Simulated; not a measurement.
# GaN (F-43m): mode 4 T2 against carriers, fitted and tested on a withheld row

System: GaN (F-43m), 1 N and 1 Ga in the cell. Cell as run: a = 3.150, b = 3.150, c = 3.150 Å, angles 60.0, 60.0, 60.0°, 2 atoms. From the study “Free carriers and the phonons of GaN (F-43m)”.

Method: DFT LDA, scalar-relativistic, plane waves, PAW; PAW set soft_1. Settings shared by all rows: cutoff 420 eV. At 2 and 10 × 10²⁰ cm⁻³ the coarser mesh moves the optical modes by up to 0.12 cm⁻¹, a measure of the error left by the mesh there. The response is adiabatic: the carriers follow the ions at once. Where they cannot, as for a zone-centre mode faster than their scattering, measured shifts differ, and line shapes are not given here. A static distortion lets holes move between the bands that it splits, which a fast mode allows only in part, so this softening can be well above the one seen in Raman spectra.

Electrons count positive and holes negative; without the LO-TO term; modes are tracked from the neutral crystal by their patterns, and those within 0.3 cm⁻¹ of each other stand once; the cell of the neutral crystal is kept and the atoms are relaxed where symmetry leaves them free; all runs use 30×30×30 k points and Fermi-Dirac smearing of 0.03 eV.

The table, with one value held back:

```tsv
carriers (10²⁰ cm⁻³)	mode 4 T2 (cm⁻¹)
-15	?
-10	541.60
-6	543.91
-4	545.66
-2	548.15
-1	549.93
0	552.51
```

**Question.** What mode 4 T2 should the row at carriers = -15 10²⁰ cm⁻³ hold? Fit a suitable law to the other rows.

**Law.** No simple law fixes the shift; it is smooth in the density once the band edge is well sampled, so an empirical parabola is fitted to the doped rows. In symbols, ω = c0 + c1 x + c2 x², x in 10²⁰ cm⁻³, with mode 4 T2 in cm⁻¹.

**Fit.** Least squares on 5 rows gives c0 = 551.452, c1 = 1.7248 and c2 = 0.074256.

```tsv
carriers (10²⁰ cm⁻³)	computed	fit	computed − fit
-10	541.60	541.630	-0.030
-6	543.91	543.776	0.134
-4	545.66	545.741	-0.081
-2	548.15	548.299	-0.149
-1	549.93	549.801	0.129
```

At x = -4 the slope c1 + 2 c2 x is 1.13 cm⁻¹ for each 10²⁰ cm⁻³.

**Prediction.** At carriers = -15 10²⁰ cm⁻³ the law predicts 542.288 cm⁻¹. The computed value is 539.69 cm⁻¹, 2.598 below the prediction (0.5 % of it). The row lies beyond the fitted rows, so this is an extrapolation. The miss is 23 times the rms residual of the fit, 0.113.

So the prediction fails: the law follows the fitted rows but not this one.

Wall times in the study that this comes from, which may hold more runs than are used here (LDA, GaN, 2 atoms, cutoff 420 eV), all on 8 threads of Arm Neoverse V1, shared host:

| run | charge | k-mesh | runs | wall time |
| --- | --- | --- | --- | --- |
| cell relaxation | 0 | 10×10×10 to 12×12×12 | 2 | 1 to 2.6 s each |
| SCF | 0 to +0.033162 | 30×30×30 | 7 | 3.4 to 3.8 s each |
| DFPT phonons | 0 to +0.033162 | 24×24×24 to 30×30×30 | 9 | 17 to 31 s each |

[Logs are printed without paths, hosts, clocks, repeated set-up lines and the standing remarks that a program may print on its own settings, such as how far it seeks lower states.]

[Hosts, paths, dates, database ids (printed as entryN), source tags and the programs' standing remarks are cut or masked in the printed files.]
